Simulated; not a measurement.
Wanted: a high index at 1550 nm with the onset over 1.2 eV, as computed with an electronic-structure code, LDA, independent particles, without spin-orbit coupling.

Q: Which candidate fits best?
A. SiC (F-43m)
B. KMgF3 (Pm-3m)
C. PbO (P4/nmm)
D. GeS (Pnma)
E. SiO2 (P4_12_12)

A: D. GeS: onset 1.45 eV, n(1550 nm) = 4.08, ε∞ 15.36/15.21/14.51; SiO2: onset 7.20 eV, n(1550 nm) = 1.55, ε∞ 2.40/2.42; SiC: onset 4.51 eV, n(1550 nm) = 2.72, ε∞ 7.30; PbO: onset 2.07 eV, n(1550 nm) = 2.80, ε∞ 7.61/6.94; KMgF3: onset 7.31 eV, n(1550 nm) = 1.50, ε∞ 2.23. Onset means α over 10⁴ cm⁻¹ along the first axis, or the direct gap if that lies higher, at a semilocal gap, which is as a rule too small; an indirect gap lets a real crystal absorb weakly lower down.

Measured cost of this study's runs, whether or not they are used above (cutoff 420 eV), on shared hosts:

| run | level | formula | atoms | k-mesh | dense mesh | hardware | wall time |
| --- | --- | --- | --- | --- | --- | --- | --- |
| SCF and bands | PBE | GeS | 8 | 2×6×5 | – | 4 threads of Intel Xeon Platinum 8488C (Sapphire Rapids) | 4.8 s |
| SCF and optical response | LDA | GeS | 8 | 2×6×5 | 2×6×6 | 4 threads of Intel Xeon Platinum 8488C (Sapphire Rapids) | 51 s |
| SCF and bands | PBE | SiO2 | 12 | 5×5×4 | – | 4 threads of AMD EPYC 9R14 (Zen 4) | 6.3 s |
| SCF and optical response | LDA | SiO2 | 12 | 5×5×4 | 4×4×4 | 4 threads of AMD EPYC 9R14 (Zen 4) | 33 s |
| SCF and bands | PBE | SiC | 2 | 9×9×9 | – | 4 threads of Arm Neoverse V2 | 1 s |
| SCF and optical response | LDA | SiC | 2 | 9×9×9 | 12×12×12 | 4 threads of Arm Neoverse V2 | 3 s |
| SCF and bands | PBE | PbO | 4 | 6×6×5 | – | 4 threads of Arm Neoverse V2 | 2 s |
| SCF and optical response | LDA | PbO | 4 | 6×6×5 | 8×8×6 | 4 threads of Arm Neoverse V2 | 24 s |
| SCF and bands | PBE | KMgF3 | 5 | 6×6×6 | – | 4 threads of Intel Xeon Platinum 8375C at 2.90GHz (Ice Lake) | 2.2 s |
| SCF and optical response | LDA | KMgF3 | 5 | 6×6×6 | 6×6×6 | 4 threads of Intel Xeon Platinum 8375C at 2.90GHz (Ice Lake) | 6.3 s |
